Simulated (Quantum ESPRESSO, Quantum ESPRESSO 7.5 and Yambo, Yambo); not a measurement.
# Excitons of CaF2 (Fluorite): kernels and approximations

How far does the k mesh set the exciton binding of CaF2 (Fluorite)?

Program: Quantum ESPRESSO 7.5 and Yambo 5.3.0. Level of theory: PBE and many-body steps on it, plane waves. Results are calculated unless marked as measured.

This is a report of a sequence of runs, with most program output left out.

## (1) Starting point

Symmetry: Fm-3m, No. 225, cubic system. The conventional cell has a = 5.462 Å, b = 5.462 Å, c = 5.462 Å, α = 90.00°, β = 90.00°, γ = 90.00°. Nearest to Ca lie 8 F at 2.37 Å. Nearest to F lie 4 Ca at 2.37 Å. Farther neighbours and most contacts between anions are not listed.

The cell and positions come from the Crystallography Open Database and are kept as given unless a step says otherwise.

## (2) Empty states on the mesh, 4×4×4 mesh, 104 bands

This step: Quantum ESPRESSO 7.5; DFT, PBE, plane waves, norm-conserving pseudopotentials.

The sums over transitions need many empty states on a uniform mesh; this step solves for them.

pw.in

```
&control
  calculation = 'nscf'
  prefix = 'x'
  outdir = 'o'
  pseudo_dir = 'pseudo'
/
&system
  ibrav = 0
  nat = 3
  ntyp = 2
  ecutwfc = 72.0
  nbnd = 104
  force_symmorphic = .true.
/
&electrons
  conv_thr = 1e-9
  electron_maxstep = 80
  diago_full_acc = .true.
  diago_thr_init = 5e-6
/
ATOMIC_SPECIES
  Ca 40.078 Ca.upf
  F 18.998 F.upf
CELL_PARAMETERS angstrom
  0.0000000000 2.7310000000 2.7310000000
  2.7310000000 0.0000000000 2.7310000000
  2.7310000000 2.7310000000 -0.0000000000
ATOMIC_POSITIONS crystal
  Ca 0.0000000000 0.0000000000 0.0000000000
  F 0.2500000000 0.2500000000 0.2500000000
  F 0.7500000000 0.7500000000 0.7500000000
K_POINTS automatic
  4 4 4 0 0 0
```

Started as:

```sh
$ OMP_NUM_THREADS=1 mpirun -n 4 pw.x -nk 4 -in pw.in > pw.out
```

Wall time 6.3 s (4 MPI ranks of Arm Neoverse V1, shared host); peak memory 0.29 GiB.

Numbers from this step:

* gap: 7.332 eV
* k of the valence top: 0, -0.5, -0.5
* k of the conduction bottom: 0, 0, 0
* least direct gap: 7.585 eV
* k points computed: 8
* lowest point of the top converged band, above the valence top: 93.0746 eV

On this mesh the gap is 7.332 eV.

The density comes from a self-consistent run that is not shown.

## (3) Conversion and set-up

This step: Yambo 5.3.0; conversion and set-up on PBE, plane waves, norm-conserving pseudopotentials.

The states are converted to the many-body program's format and the q mesh is built.

Started as:

```sh
$ (cd o/x.save; p2y > p2y.log; mv SAVE ../..); yambo > setup.log
```

## (4) Screening and self-energy, 4×4×4 mesh, 104 bands, screening to 163.3 eV

G0W0 replaces the xc potential by the self-energy, built once from these orbitals. Only a window of levels is corrected, while the sums run over the empty bands that the input names.

This step: G0W0 on PBE, plane waves, norm-conserving pseudopotentials.

gw1.in

```
HF_and_locXC
gw0
dyson
ppa
em1d
rim_cut
RandQpts= 1000000
RandGvec= 1 RL
EXXRLvcs= 72 Ry
VXCRLvcs= 288 Ry
Chimod= "HARTREE"
% BndsRnXp
 1 | 104 |
%
NGsBlkXp= 12 Ry
% LongDrXp
 1 | 1 | 1 |
%
% GbndRnge
 1 | 104 |
%
DysSolver= "n"
ExtendOut
PPAPntXp= 27.21138 eV
% QPkrange
 7 | 7 | 11 | 14 |
 1 | 1 | 11 | 14 |
%
```

Started as:

```sh
$ OMP_NUM_THREADS=1 mpirun -n 4 yambo -F gw1.in -J gw1 -C gw1 > gw1.log
```

Numbers from this step:

```
G0W0 gap on the points computed              : 10.25 eV
starting gap on the mesh                     : 7.332 eV
k of the valence top                         : 0, -0.5, -0.5
k of the conduction bottom                   : 0, 0, 0
least direct G0W0 gap on the computed points : 10.57 eV
```

The gap on the mesh goes from 7.33 eV to 10.25 eV, a correction of +2.92 eV.

The gap opens by 2.916 eV; the next steps shift the empty bands rigidly by 2.987 eV, the correction at the start's least direct gap.

## (5) Empty states on the mesh, 4×4×4 mesh, 21 bands

This step: Quantum ESPRESSO 7.5; DFT, PBE, plane waves, norm-conserving pseudopotentials.

Changes to pw.in since step 2:

```diff
@@ -11,3 +11,3 @@
   ecutwfc = 72.0
-  nbnd = 104
+  nbnd = 21
   force_symmorphic = .true.
```

Started as:

```sh
$ OMP_NUM_THREADS=1 mpirun -n 4 pw.x -nk 4 -in pw.in > pw.out
```

The job ended after 1.6 s (4 MPI ranks; peak memory 0.05 GiB).

This step gave:

* gap: 7.332 eV
* k of the valence top: 0, -0.5, -0.5
* k of the conduction bottom: 0, 0, 0
* least direct gap: 7.585 eV
* k points computed: 8
* lowest point of the top converged band, above the valence top: 15.73 eV

On this mesh the gap is 7.332 eV.

## (6) Conversion and set-up

This step: Yambo 5.3.0; conversion and set-up on PBE, plane waves, norm-conserving pseudopotentials.

Started as:

```sh
$ (cd o/x.save; p2y > p2y.log; mv SAVE ../..); yambo > setup.log
```

## (7) Excitons

Light makes an electron and a hole together. The Bethe-Salpeter equation adds their screened attraction and their exchange, in a window of bands around the gap.

This step: Bethe-Salpeter equation on PBE with a scissors shift, plane waves, norm-conserving pseudopotentials.

bse3.in

```
optics
bss
bse
em1s
dipoles
rim_cut
RandQpts= 1000000
RandGvec= 1 RL
Chimod= "HARTREE"
BSKmod= "SEX"
BSEmod= "resonant"
BSSmod= "d"
BSENGexx= 20 Ry
BSENGBlk= 4 Ry
% BSEQptR
 1 | 1 |
%
% BSEBands
 7 | 16 |
%
% BEnRange
 0 | 13 | eV
%
% BDmRange
 0.1 | 0.1 | eV
%
BEnSteps= 131
% BLongDir
 1 | 0 | 0 |
%
% BndsRnXs
 2 | 21 |
%
NGsBlkXs= 4 Ry
% LongDrXs
 1 | 1 | 1 |
%
% KfnQP_E
 2.987 | 1.0 | 1.0 |
%
WRbsWF
FFTGvecs= 32 Ry
```

Started as:

```sh
$ OMP_NUM_THREADS=1 mpirun -n 4 yambo -F bse3.in -J bse3 -C bse3 > bse3.log
```

Numbers from this step:

| Item | Value |
| --- | --- |
| transitions in the window | 1536 |
| direct gap of the transition levels | 10.57 eV |
| lowest state | 9.006 eV |
| first strong exciton (over a fiftieth of the strongest listed) | 9.006 eV |
| binding of the lowest state below the direct gap | 1.566 eV |
| Coulomb term of one mesh cell | 1.494 eV |

The binding is 1.0 times the screened Coulomb term of one mesh cell (1.49 eV), so it is not shown settled.

The lowest state lies at 9.006 eV, 1.566 eV under the direct gap.

Lines within 3 meV are set at the lowest of them, and the highest group, which the list may cut short, is left out. Exciton lines, with heights relative to the strongest:

```
position (eV)  lines merged  strength, relative
        9.006             3                  64
        9.073             2                 0.0
        9.110             3                 0.0
        9.235             3                 0.0
        9.723             3                 0.0
        9.773             1                 0.0
        9.827             3                  35
        9.928             3                 100
        9.953             2                 0.0
```

The ε₂ has structure finer than the step of the table below, so its rows give means over 0.25 eV, whole bins alone (the curve runs from 0 to 13 eV). Peaks (eV: height): BSE 9.000: 6.93, 9.900: 12.3, 10.500: 3.82; no electron-hole interaction 12.100: 2.69, 12.800: 4.36.

Field along x; broadening 0.1 eV; transition window only. Limits: finite bands, cutoff and mesh; coarse k mesh; exciton not shown settled in the k mesh. The ε₂ by photon energy; means over each step:

```
photon energy (eV)      BSE  no electron-hole interaction
              0.25  0.00329                       0.00186
              0.50  0.00347                       0.00193
              0.75  0.00366                       0.00201
              1.00  0.00387                       0.00209
              1.25  0.00409                       0.00218
              1.50  0.00434                       0.00227
              1.75  0.00461                       0.00237
              2.00  0.00491                       0.00248
              2.25  0.00523                       0.00260
              2.50  0.00559                       0.00272
              2.75  0.00599                       0.00285
              3.00  0.00644                       0.00299
              3.25  0.00693                       0.00315
              3.50  0.00749                       0.00331
              3.75  0.00812                       0.00349
              4.00  0.00883                       0.00368
              4.25  0.00964                       0.00389
              4.50   0.0106                       0.00412
              4.75   0.0117                       0.00437
              5.00   0.0129                       0.00464
              5.25   0.0144                       0.00494
              5.50   0.0161                       0.00527
              5.75   0.0182                       0.00564
              6.00   0.0208                       0.00605
              6.25   0.0240                       0.00650
              6.50   0.0280                       0.00701
              6.75   0.0331                       0.00758
              7.00   0.0400                       0.00823
              7.25   0.0493                       0.00897
              7.50   0.0628                       0.00982
              7.75   0.0835                        0.0108
              8.00    0.118                        0.0120
              8.25    0.187                        0.0133
              8.50    0.371                        0.0149
              8.75     1.34                        0.0169
              9.00     4.73                        0.0195
              9.25     1.73                        0.0228
              9.50     1.38                        0.0274
              9.75     5.92                        0.0345
             10.00     7.70                        0.0488
             10.25     2.05                        0.0985
             10.50     2.91                         0.374
             10.75     1.71                         0.249
             11.00     1.12                         0.108
             11.25     1.71                         0.118
             11.50     1.16                         0.178
             11.75    0.644                         0.407
             12.00    0.804                          1.53
             12.25    0.742                          1.71
             12.50    0.641                          1.81
             12.75    0.390                          3.48
```

The program warns that the window of bands cuts a degenerate level, which breaks the symmetry of states and spectrum.

## (8) Triplet (no exchange term)

bse4.in, as its differences from bse3.in of step 7:

```diff
@@ -12,3 +12,3 @@
 BSSmod= "d"
-BSENGexx= 20 Ry
+BSENGexx= 1 RL
 BSENGBlk= 4 Ry
```

Started as:

```sh
$ OMP_NUM_THREADS=1 mpirun -n 4 yambo -F bse4.in -J bse4,bse3_W -C bse4 > bse4.log
```

The lowest triplet lies at 8.887 eV; without spin-orbit coupling triplets are dark, so no spectrum is read.

The program warns that the window of bands cuts a degenerate level, which breaks the symmetry of states and spectrum.

## (9) Empty states on the mesh, 6×6×6 mesh, 21 bands

This step: Quantum ESPRESSO 7.5; DFT, PBE, plane waves, norm-conserving pseudopotentials.

Changes to pw.in since step 5:

```diff
@@ -32,2 +32,2 @@
 K_POINTS automatic
-  4 4 4 0 0 0
+  6 6 6 0 0 0
```

Started as:

```sh
$ OMP_NUM_THREADS=1 mpirun -n 4 pw.x -nk 4 -in pw.in > pw.out
```

It took 2.3 s on 4 MPI ranks; peak memory 0.21 GiB; 8.8 s of CPU time.

Numbers from this step:

* gap: 7.332 eV
* k of the valence top: 0, -0.5, -0.5
* k of the conduction bottom: 0, 0, 0
* least direct gap: 7.585 eV
* k points computed: 16
* lowest point of the top converged band, above the valence top: 16.66 eV

On this mesh the gap is 7.332 eV.

## (10) Conversion and set-up

This step: Yambo 5.3.0; conversion and set-up on PBE, plane waves, norm-conserving pseudopotentials.

Started as:

```sh
$ (cd o/x.save; p2y > p2y.log; mv SAVE ../..); yambo > setup.log
```

## (11) k mesh (6×6×6)

This step: Bethe-Salpeter equation on PBE with a scissors shift, plane waves, norm-conserving pseudopotentials.

bse6.in, as its differences from bse4.in of step 8:

```diff
@@ -12,3 +12,3 @@
 BSSmod= "d"
-BSENGexx= 1 RL
+BSENGexx= 20 Ry
 BSENGBlk= 4 Ry
@@ -18,3 +18,3 @@
 % BSEBands
- 7 | 16 |
+ 7 | 14 |
 %
```

Started as:

```sh
$ OMP_NUM_THREADS=1 mpirun -n 4 yambo -F bse6.in -J bse6 -C bse6 > bse6.log
```

This step gave:

```
transitions in the window                                      : 2592
direct gap of the transition levels                            : 10.57 eV
lowest state                                                   : 9.129 eV
first strong exciton (over a fiftieth of the strongest listed) : 9.363 eV
binding of the lowest state below the direct gap               : 1.443 eV
Coulomb term of one mesh cell                                  : 0.9946 eV
```

The binding is 1.5 times the screened Coulomb term of one mesh cell (0.99 eV), so it is not shown settled.

The lowest state lies at 9.129 eV, 1.443 eV under the direct gap.

The window of bands is narrower than in the first exciton run, so this row is not like for like with it.

The program warns that the window of bands cuts a degenerate level, which breaks the symmetry of states and spectrum.

## (12) Triplet (no exchange term)

bse7.in, as its differences from bse6.in of step 11:

```diff
@@ -12,3 +12,3 @@
 BSSmod= "d"
-BSENGexx= 20 Ry
+BSENGexx= 1 RL
 BSENGBlk= 4 Ry
```

Started as:

```sh
$ OMP_NUM_THREADS=1 mpirun -n 4 yambo -F bse7.in -J bse7,bse6_W -C bse7 > bse7.log
```

The lowest triplet lies at 9.035 eV; without spin-orbit coupling triplets are dark, so no spectrum is read.

The program warns that the window of bands cuts a degenerate level, which breaks the symmetry of states and spectrum.

## (13) Empty states on the mesh, 8×8×8 mesh, 21 bands

This step: Quantum ESPRESSO 7.5; DFT, PBE, plane waves, norm-conserving pseudopotentials.

Changes to pw.in since step 9:

```diff
@@ -32,2 +32,2 @@
 K_POINTS automatic
-  6 6 6 0 0 0
+  8 8 8 0 0 0
```

Started as:

```sh
$ OMP_NUM_THREADS=1 mpirun -n 4 pw.x -nk 4 -in pw.in > pw.out
```

Run time: 3.7 s. Hardware: 4 MPI ranks; peak memory 0.21 GiB; 15 s of CPU time.

This step gave:

```yaml
gap: 7.332 eV
k_of_the_valence_top: 0, -0.5, -0.5
k_of_the_conduction_bottom: 0, 0, 0
least_direct_gap: 7.585 eV
k_points_computed: 29
lowest_point_of_the_top_converged_band_above_the_valence_top: 15.73 eV
```

On this mesh the gap is 7.332 eV.

## (14) Conversion and set-up

This step: Yambo 5.3.0; conversion and set-up on PBE, plane waves, norm-conserving pseudopotentials.

Started as:

```sh
$ (cd o/x.save; p2y > p2y.log; mv SAVE ../..); yambo > setup.log
```

## (15) k mesh (8×8×8)

This step: Bethe-Salpeter equation on PBE with a scissors shift, plane waves, norm-conserving pseudopotentials.

bse9.in, as its differences from bse7.in of step 12:

```diff
@@ -12,3 +12,3 @@
 BSSmod= "d"
-BSENGexx= 1 RL
+BSENGexx= 20 Ry
 BSENGBlk= 4 Ry
@@ -18,3 +18,3 @@
 % BSEBands
- 7 | 14 |
+ 7 | 13 |
 %
```

Started as:

```sh
$ OMP_NUM_THREADS=1 mpirun -n 4 yambo -F bse9.in -J bse9 -C bse9 > bse9.log
```

Numbers from this step:

| Item | Value |
| --- | --- |
| transitions in the window | 3072 |
| direct gap of the transition levels | 10.57 eV |
| lowest state | 9.250 eV |
| first strong exciton (over a fiftieth of the strongest listed) | 9.395 eV |
| binding of the lowest state below the direct gap | 1.322 eV |
| Coulomb term of one mesh cell | 0.7454 eV |

The binding is 1.8 times the screened Coulomb term of one mesh cell (0.75 eV), so it is not shown settled.

The lowest state lies at 9.250 eV, 1.322 eV under the direct gap.

The window of bands is narrower than in the first exciton run, so this row is not like for like with it.

The program warns that the window of bands cuts a degenerate level, which breaks the symmetry of states and spectrum.

## (16) Triplet (no exchange term)

bse10.in, as its differences from bse9.in of step 15:

```diff
@@ -12,3 +12,3 @@
 BSSmod= "d"
-BSENGexx= 20 Ry
+BSENGexx= 1 RL
 BSENGBlk= 4 Ry
```

Started as:

```sh
$ OMP_NUM_THREADS=1 mpirun -n 4 yambo -F bse10.in -J bse10,bse9_W -C bse10 > bse10.log
```

The lowest triplet lies at 9.163 eV; without spin-orbit coupling triplets are dark, so no spectrum is read.

The program warns that the window of bands cuts a degenerate level, which breaks the symmetry of states and spectrum.

## (17) Empty states on the mesh, 10×10×10 mesh, 21 bands

This step: Quantum ESPRESSO 7.5; DFT, PBE, plane waves, norm-conserving pseudopotentials.

Changes to pw.in since step 13:

```diff
@@ -32,2 +32,2 @@
 K_POINTS automatic
-  8 8 8 0 0 0
+  10 10 10 0 0 0
```

Started as:

```sh
$ OMP_NUM_THREADS=1 mpirun -n 4 pw.x -nk 4 -in pw.in > pw.out
```

Wall time 5.2 s (4 MPI ranks); peak memory 0.21 GiB.

This step gave:

| Quantity | Value |
| --- | --- |
| gap | 7.332 eV |
| k of the valence top | 0, -0.5, -0.5 |
| k of the conduction bottom | 0, 0, 0 |
| least direct gap | 7.585 eV |
| k points computed | 47 |
| lowest point of the top converged band, above the valence top | 16.29 eV |

On this mesh the gap is 7.332 eV.

## (18) Conversion and set-up

This step: Yambo 5.3.0; conversion and set-up on PBE, plane waves, norm-conserving pseudopotentials.

Started as:

```sh
$ (cd o/x.save; p2y > p2y.log; mv SAVE ../..); yambo > setup.log
```

## (19) k mesh (10×10×10)

This step: Bethe-Salpeter equation on PBE with a scissors shift, plane waves, norm-conserving pseudopotentials.

bse12.in, as its differences from bse10.in of step 16:

```diff
@@ -12,3 +12,3 @@
 BSSmod= "d"
-BSENGexx= 1 RL
+BSENGexx= 20 Ry
 BSENGBlk= 4 Ry
@@ -18,3 +18,3 @@
 % BSEBands
- 7 | 13 |
+ 10 | 13 |
 %
```

Started as:

```sh
$ OMP_NUM_THREADS=1 mpirun -n 4 yambo -F bse12.in -J bse12 -C bse12 > bse12.log
```

Numbers from this step:

| Item | Value |
| --- | --- |
| transitions in the window | 3000 |
| direct gap of the transition levels | 10.57 eV |
| lowest state | 9.281 eV |
| first strong exciton (over a fiftieth of the strongest listed) | 9.409 eV |
| binding of the lowest state below the direct gap | 1.291 eV |
| Coulomb term of one mesh cell | 0.5961 eV |

The lowest state lies at 9.281 eV, 1.291 eV under the direct gap.

The window of bands is narrower than in the first exciton run, so this row is not like for like with it.

The program warns that the window of bands cuts a degenerate level, which breaks the symmetry of states and spectrum.

## (20) Triplet (no exchange term)

bse13.in, as its differences from bse12.in of step 19:

```diff
@@ -12,3 +12,3 @@
 BSSmod= "d"
-BSENGexx= 20 Ry
+BSENGexx= 1 RL
 BSENGBlk= 4 Ry
```

Started as:

```sh
$ OMP_NUM_THREADS=1 mpirun -n 4 yambo -F bse13.in -J bse13,bse12_W -C bse13 > bse13.log
```

The lowest triplet lies at 9.189 eV; without spin-orbit coupling triplets are dark, so no spectrum is read.

The program warns that the window of bands cuts a degenerate level, which breaks the symmetry of states and spectrum.

## (21) Empty states on the mesh, 12×12×12 mesh, 21 bands

This step: Quantum ESPRESSO 7.5; DFT, PBE, plane waves, norm-conserving pseudopotentials.

Changes to pw.in since step 17:

```diff
@@ -32,2 +32,2 @@
 K_POINTS automatic
-  10 10 10 0 0 0
+  12 12 12 0 0 0
```

Started as:

```sh
$ OMP_NUM_THREADS=1 mpirun -n 4 pw.x -nk 4 -in pw.in > pw.out
```

Wall time 7.5 s (4 MPI ranks); peak memory 0.21 GiB; 30 s of CPU time.

Numbers from this step:

```
gap                                                           : 7.332 eV
k of the valence top                                          : 0, -0.5, -0.5
k of the conduction bottom                                    : 0, 0, 0
least direct gap                                              : 7.585 eV
k points computed                                             : 72
lowest point of the top converged band, above the valence top : 15.73 eV
```

On this mesh the gap is 7.332 eV.

## (22) Conversion and set-up

This step: Yambo 5.3.0; conversion and set-up on PBE, plane waves, norm-conserving pseudopotentials.

Started as:

```sh
$ (cd o/x.save; p2y > p2y.log; mv SAVE ../..); yambo > setup.log
```

[end of part 1 of 2]

[Paths, hosts, dates, memory and timing lines, banners, echoed tables and standing remarks are left out of the program output.]

[Logs are printed without paths, hosts, clocks, repeated set-up lines and the standing remarks that a program may print on its own settings, such as how far it seeks lower states.]

[Runs of the session that timed out or met a known fault of the program may be left out.]

[Hosts, paths, dates, database ids (printed as entryN), source tags and the programs' standing remarks are cut or masked in the printed files.]
